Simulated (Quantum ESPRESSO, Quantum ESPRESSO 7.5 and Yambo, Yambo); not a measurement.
# MgF2 (Sellaite): G0W0 with Yambo, start to end

How does a plane-wave GW calculation on MgF2 (Sellaite) run from the first input to the gap?

Program: Quantum ESPRESSO 7.5 and Yambo 5.3.0. Level of theory: PBE and many-body steps on it, plane waves. Results are calculated unless marked as measured.

This is a report of a sequence of runs, with most program output left out.

## 1. The structure

It takes space group P4_2/mnm (No. 136, tetragonal). The conventional cell has a = 4.625 Å, b = 4.625 Å, c = 3.052 Å, α = 90.00°, β = 90.00°, γ = 90.00°. Nearest to Mg lie 6 F at 1.98 to 2.00 Å. Nearest to F lie 3 Mg at 1.98 to 2.00 Å. Farther neighbours and most contacts between anions are not listed.

As a file:

```cif
data_structure
_symmetry_space_group_name_H-M 'P4_2/mnm'
_symmetry_Int_Tables_number 136
_cell_length_a 4.6250
_cell_length_b 4.6250
_cell_length_c 3.0520
_cell_angle_alpha 90.000
_cell_angle_beta 90.000
_cell_angle_gamma 90.000
_cell_volume 65.28
loop_
_atom_site_label
_atom_site_type_symbol
_atom_site_symmetry_multiplicity
_atom_site_Wyckoff_symbol
_atom_site_fract_x
_atom_site_fract_y
_atom_site_fract_z
_atom_site_occupancy
Mg1 Mg 2 a 0.00000 0.00000 0.00000 1
F1 F 4 f 0.30300 0.30300 0.00000 1
```

The cell and positions come from the Crystallography Open Database and are kept as given unless a step says otherwise.

## 2. Ground state

This step: Quantum ESPRESSO 7.5; DFT, PBE, plane waves, norm-conserving pseudopotentials.

The ground-state density comes first.

pw.in

```
&control
  calculation = 'scf'
  prefix = 'x'
  outdir = 'o'
  pseudo_dir = 'pseudo'
/
&system
  ibrav = 0
  nat = 6
  ntyp = 2
  ecutwfc = 76.0
  nbnd = 31
  force_symmorphic = .true.
/
&electrons
  conv_thr = 1e-10
  electron_maxstep = 80
  mixing_beta = 0.5
/
ATOMIC_SPECIES
  Mg 24.305 Mg.upf
  F 18.998 F.upf
CELL_PARAMETERS angstrom
  4.6250000000 0.0000000000 0.0000000000
  0.0000000000 4.6250000000 0.0000000000
  0.0000000000 0.0000000000 3.0520000000
ATOMIC_POSITIONS crystal
  Mg 0.0000000000 0.0000000000 0.0000000000
  Mg 0.5000000000 0.5000000000 0.5000000000
  F 0.3030000000 0.3030000000 0.0000000000
  F 0.1970000000 0.8030000000 0.5000000000
  F 0.6970000000 0.6970000000 0.0000000000
  F 0.8030000000 0.1970000000 0.5000000000
K_POINTS automatic
  4 4 6 0 0 0
```

The run is started by

```sh
$ OMP_NUM_THREADS=1 mpirun -n 4 pw.x -nk 4 -in pw.in > pw.out
```

Run time: 18 s. Hardware: 4 MPI ranks of Arm Neoverse V1, shared host; peak memory 0.4 GiB; 72 s of CPU time.

Numbers from this step:

| Item | Value |
| --- | --- |
| total energy | -5927.9396 eV |
| gap | 7.151 eV |
| k of the valence top | 0, 0, 0 |
| k of the conduction bottom | 0, 0, 0 |
| least direct gap | 7.151 eV |

The gap is direct, at Γ.

## 3. Bands along the symmetry lines

Levels along a band path, at the cheap level, show where the edges lie and whether the meshes to come will hold them.

pw.in

```
&control
  calculation = 'bands'
  prefix = 'x'
  outdir = 'o'
  pseudo_dir = 'pseudo'
/
&system
  ibrav = 0
  nat = 6
  ntyp = 2
  ecutwfc = 76.0
  nbnd = 30
  force_symmorphic = .true.
/
&electrons
  conv_thr = 1e-9
  electron_maxstep = 80
  diago_full_acc = .true.
  diago_thr_init = 5e-6
/
ATOMIC_SPECIES
  Mg 24.305 Mg.upf
  F 18.998 F.upf
CELL_PARAMETERS angstrom
  4.6250000000 0.0000000000 0.0000000000
  0.0000000000 4.6250000000 0.0000000000
  0.0000000000 0.0000000000 3.0520000000
ATOMIC_POSITIONS crystal
  Mg 0.0000000000 0.0000000000 0.0000000000
  Mg 0.5000000000 0.5000000000 0.5000000000
  F 0.3030000000 0.3030000000 0.0000000000
  F 0.1970000000 0.8030000000 0.5000000000
  F 0.6970000000 0.6970000000 0.0000000000
  F 0.8030000000 0.1970000000 0.5000000000
K_POINTS crystal
  75
  0.00000000 0.00000000 0.00000000 1
  0.00000000 0.06250000 0.00000000 1
  0.00000000 0.12500000 0.00000000 1
  0.00000000 0.18750000 0.00000000 1
  0.00000000 0.25000000 0.00000000 1
  0.00000000 0.31250000 0.00000000 1
  0.00000000 0.37500000 0.00000000 1
  0.00000000 0.43750000 0.00000000 1
  0.00000000 0.50000000 0.00000000 1
  0.06250000 0.50000000 0.00000000 1
  0.12500000 0.50000000 0.00000000 1
  0.18750000 0.50000000 0.00000000 1
  0.25000000 0.50000000 0.00000000 1
  0.31250000 0.50000000 0.00000000 1
  0.37500000 0.50000000 0.00000000 1
  0.43750000 0.50000000 0.00000000 1
  0.50000000 0.50000000 0.00000000 1
  0.43750000 0.43750000 0.00000000 1
  0.37500000 0.37500000 0.00000000 1
  0.31250000 0.31250000 0.00000000 1
  0.25000000 0.25000000 0.00000000 1
  0.18750000 0.18750000 0.00000000 1
  0.12500000 0.12500000 0.00000000 1
  0.06250000 0.06250000 0.00000000 1
  0.00000000 0.00000000 0.00000000 1
  0.00000000 0.00000000 0.06250000 1
  0.00000000 0.00000000 0.12500000 1
  0.00000000 0.00000000 0.18750000 1
  0.00000000 0.00000000 0.25000000 1
  0.00000000 0.00000000 0.31250000 1
  0.00000000 0.00000000 0.37500000 1
  0.00000000 0.00000000 0.43750000 1
  0.00000000 0.00000000 0.50000000 1
  0.00000000 0.06250000 0.50000000 1
  0.00000000 0.12500000 0.50000000 1
  0.00000000 0.18750000 0.50000000 1
  0.00000000 0.25000000 0.50000000 1
  0.00000000 0.31250000 0.50000000 1
  0.00000000 0.37500000 0.50000000 1
  0.00000000 0.43750000 0.50000000 1
  0.00000000 0.50000000 0.50000000 1
  0.06250000 0.50000000 0.50000000 1
  0.12500000 0.50000000 0.50000000 1
  0.18750000 0.50000000 0.50000000 1
  0.25000000 0.50000000 0.50000000 1
  0.31250000 0.50000000 0.50000000 1
  0.37500000 0.50000000 0.50000000 1
  0.43750000 0.50000000 0.50000000 1
  0.50000000 0.50000000 0.50000000 1
  0.43750000 0.43750000 0.50000000 1
  0.37500000 0.37500000 0.50000000 1
  0.31250000 0.31250000 0.50000000 1
  0.25000000 0.25000000 0.50000000 1
  0.18750000 0.18750000 0.50000000 1
  0.12500000 0.12500000 0.50000000 1
  0.06250000 0.06250000 0.50000000 1
  0.00000000 0.00000000 0.50000000 1
  0.00000000 0.50000000 0.00000000 1
  0.00000000 0.50000000 0.06250000 1
  0.00000000 0.50000000 0.12500000 1
  0.00000000 0.50000000 0.18750000 1
  0.00000000 0.50000000 0.25000000 1
  0.00000000 0.50000000 0.31250000 1
  0.00000000 0.50000000 0.37500000 1
  0.00000000 0.50000000 0.43750000 1
  0.00000000 0.50000000 0.50000000 1
  0.50000000 0.50000000 0.00000000 1
  0.50000000 0.50000000 0.06250000 1
  0.50000000 0.50000000 0.12500000 1
  0.50000000 0.50000000 0.18750000 1
  0.50000000 0.50000000 0.25000000 1
  0.50000000 0.50000000 0.31250000 1
  0.50000000 0.50000000 0.37500000 1
  0.50000000 0.50000000 0.43750000 1
  0.50000000 0.50000000 0.50000000 1
```

It took 11 s on 4 MPI ranks; peak memory 0.31 GiB; 45 s of CPU time.

Numbers from this step:

```
gap                        : 7.151 eV
k of the valence top       : 0, 0, 0
k of the conduction bottom : 0, 0, 0
least direct gap           : 7.151 eV
```

The gap is 7.151 eV, as in the run before at this level.

Electronic bands along the path, in eV, zero at the top of the highest filled band:

```csv
point,band 21,band 22,band 23,band 24,band 25,band 26,band 27,band 28
Γ,-0.74,-0.33,-0.33,0.00,7.15,12.31,12.31,13.82
halfway,-0.82,-0.81,-0.37,-0.14,7.89,11.31,12.70,13.96
X,-0.98,-0.98,-0.38,-0.38,9.55,9.55,13.56,13.56
halfway,-1.07,-1.07,-0.51,-0.51,10.04,10.04,12.75,12.75
M,-0.95,-0.95,-0.77,-0.77,11.25,11.25,11.34,11.34
halfway,-1.06,-0.89,-0.49,-0.27,8.53,11.69,11.76,13.78
Γ,-0.74,-0.33,-0.33,0.00,7.15,12.31,12.31,13.82
halfway,-1.61,-0.52,-0.52,-0.30,8.78,13.54,13.54,14.10
Z,-1.14,-1.14,-0.85,-0.85,11.88,11.88,15.01,15.01
halfway,-0.94,-0.94,-0.76,-0.76,12.17,12.17,14.51,14.51
R,-0.73,-0.73,-0.66,-0.66,12.79,12.79,13.49,13.49
halfway,-0.71,-0.71,-0.57,-0.57,12.95,12.95,13.52,13.52
A,-0.60,-0.60,-0.48,-0.48,13.36,13.36,13.38,13.38
halfway,-0.87,-0.76,-0.70,-0.69,12.36,12.45,14.29,14.54
Z,-1.14,-1.14,-0.85,-0.85,11.88,11.88,15.01,15.01
jump to X,-0.98,-0.98,-0.38,-0.38,9.55,9.55,13.56,13.56
halfway,-0.92,-0.92,-0.47,-0.47,10.71,10.71,14.62,14.62
R,-0.73,-0.73,-0.66,-0.66,12.79,12.79,13.49,13.49
jump to M,-0.95,-0.95,-0.77,-0.77,11.25,11.25,11.34,11.34
halfway,-0.69,-0.69,-0.63,-0.63,12.15,12.15,12.21,12.21
A,-0.60,-0.60,-0.48,-0.48,13.36,13.36,13.38,13.38
```

## 4. Empty states on the mesh, 4×4×4 mesh, 120 bands

The sums over transitions need many empty states on a uniform mesh; this step solves for them.

pw.in

```
&control
  calculation = 'nscf'
  prefix = 'x'
  outdir = 'o'
  pseudo_dir = 'pseudo'
/
&system
  ibrav = 0
  nat = 6
  ntyp = 2
  ecutwfc = 76.0
  nbnd = 120
  force_symmorphic = .true.
/
&electrons
  conv_thr = 1e-9
  electron_maxstep = 80
  diago_full_acc = .true.
  diago_thr_init = 5e-6
/
ATOMIC_SPECIES
  Mg 24.305 Mg.upf
  F 18.998 F.upf
CELL_PARAMETERS angstrom
  4.6250000000 0.0000000000 0.0000000000
  0.0000000000 4.6250000000 0.0000000000
  0.0000000000 0.0000000000 3.0520000000
ATOMIC_POSITIONS crystal
  Mg 0.0000000000 0.0000000000 0.0000000000
  Mg 0.5000000000 0.5000000000 0.5000000000
  F 0.3030000000 0.3030000000 0.0000000000
  F 0.1970000000 0.8030000000 0.5000000000
  F 0.6970000000 0.6970000000 0.0000000000
  F 0.8030000000 0.1970000000 0.5000000000
K_POINTS automatic
  4 4 4 0 0 0
```

Run time: 26 s. Hardware: 4 MPI ranks; peak memory 0.45 GiB; 1.7 min of CPU time.

This step gave:

- gap: 7.151 eV
- k of the valence top: 0, 0, 0
- k of the conduction bottom: 0, 0, 0
- least direct gap: 7.151 eV
- k points computed: 21
- lowest point of the top converged band, above the valence top: 69.4427 eV

On this mesh the gap is 7.151 eV.

## 5. Conversion and set-up

This step: Yambo 5.3.0; conversion and set-up on PBE, plane waves, norm-conserving pseudopotentials.

The states are converted to the many-body program's format and the q mesh is built.

The run is started by

```sh
$ (cd o/x.save; p2y > p2y.log; mv SAVE ../..); yambo > setup.log
```

## 6. Screening and self-energy, 4×4×4 mesh, 120 bands, screening to 122.5 eV

G0W0 replaces the xc potential by the self-energy, built once from these orbitals. Only a window of levels is corrected, while the sums run over the empty bands that the input names.

This step: G0W0 on PBE, plane waves, norm-conserving pseudopotentials.

gw1.in

```
HF_and_locXC
gw0
dyson
ppa
em1d
rim_cut
RandQpts= 1000000
RandGvec= 1 RL
EXXRLvcs= 76 Ry
VXCRLvcs= 304 Ry
Chimod= "HARTREE"
% BndsRnXp
 1 | 120 |
%
NGsBlkXp= 9 Ry
% LongDrXp
 1 | 1 | 1 |
%
% GbndRnge
 1 | 120 |
%
DysSolver= "n"
ExtendOut
PPAPntXp= 27.21138 eV
% QPkrange
 1 | 1 | 23 | 26 |
%
```

The run is started by

```sh
$ OMP_NUM_THREADS=1 mpirun -n 4 yambo -F gw1.in -J gw1 -C gw1 > gw1.log
```

Numbers from this step:

```
G0W0 gap on the points computed              : 11.12 eV
starting gap on the mesh                     : 7.151 eV
k of the valence top                         : 0, 0, 0
k of the conduction bottom                   : 0, 0, 0
least direct G0W0 gap on the computed points : 11.12 eV
Z at the valence top                         : 0.8337
Z at the conduction bottom                   : 0.8995
```

The gap on the mesh goes from 7.15 eV to 11.12 eV, a correction of +3.96 eV.

Limits: finite bands, cutoff and mesh; coarse k mesh. v1 is the top filled band, c1 the lowest empty one. The levels before and after the correction (eV, zero at the valence-band top of each column):

```csv
,conduction bottom,valence top
Kohn-Sham,7.15,0.00
G0W0,11.12,0.00
```

```csv
,level,energy (eV)
Kohn-Sham,Γ v2,-0.328
Kohn-Sham,Γ v1,0.000
Kohn-Sham,Γ c1,7.151
Kohn-Sham,Γ c2,12.305
G0W0,Γ v2,-0.311
G0W0,Γ v1,0.000
G0W0,Γ c1,11.116
G0W0,Γ c2,16.657
```

## 7. Where the time went

Times are wall times on the hardware named with each run, good to a factor of about two.

```
                          step   time  memory (GiB)
                  ground state   18 s           0.4
bands along the symmetry lines   11 s          0.31
      empty states on the mesh   26 s          0.45
```

## 8. Results

| Item | Value |
| --- | --- |
| PBE gap | 7.15 eV, direct |
| G0W0 gap on the mesh | 11.12 eV |
| GW settings | 4×4×4 mesh, 120 bands, screening to 122.5 eV, Godby-Needs plasmon pole |
| known limits | not at the basis limit; coarse k mesh |

In words: G0W0 moves the gap on the mesh from 7.15 eV to 11.12 eV (+3.96 eV), with Z of 0.83 and 0.90 at the edges. Only 1 of the mesh's irreducible points was corrected, so a valley elsewhere could overtake. The dearest step here is «screening and self-energy». Bands and cutoff are finite, so the gap is not at the basis limit. The miss can reach some tenths of an eV and take either sign; the mesh is an error of its own. In the G0W0 run levels were corrected at 1 k point alone, so a gap called «on the mesh» is the least over those, and an edge elsewhere would be missed. The 4×4×4 mesh is coarse for this cell, which bears on the long-range parts of exchange and screening.

[Paths, hosts, dates, memory and timing lines, banners, echoed tables and standing remarks are left out of the program output.]

[Logs are printed without paths, hosts, clocks, repeated set-up lines and the standing remarks that a program may print on its own settings, such as how far it seeks lower states.]

[Runs of the session that timed out or met a known fault of the program may be left out.]

[Hosts, paths, dates, database ids (printed as entryN), source tags and the programs' standing remarks are cut or masked in the printed files.]
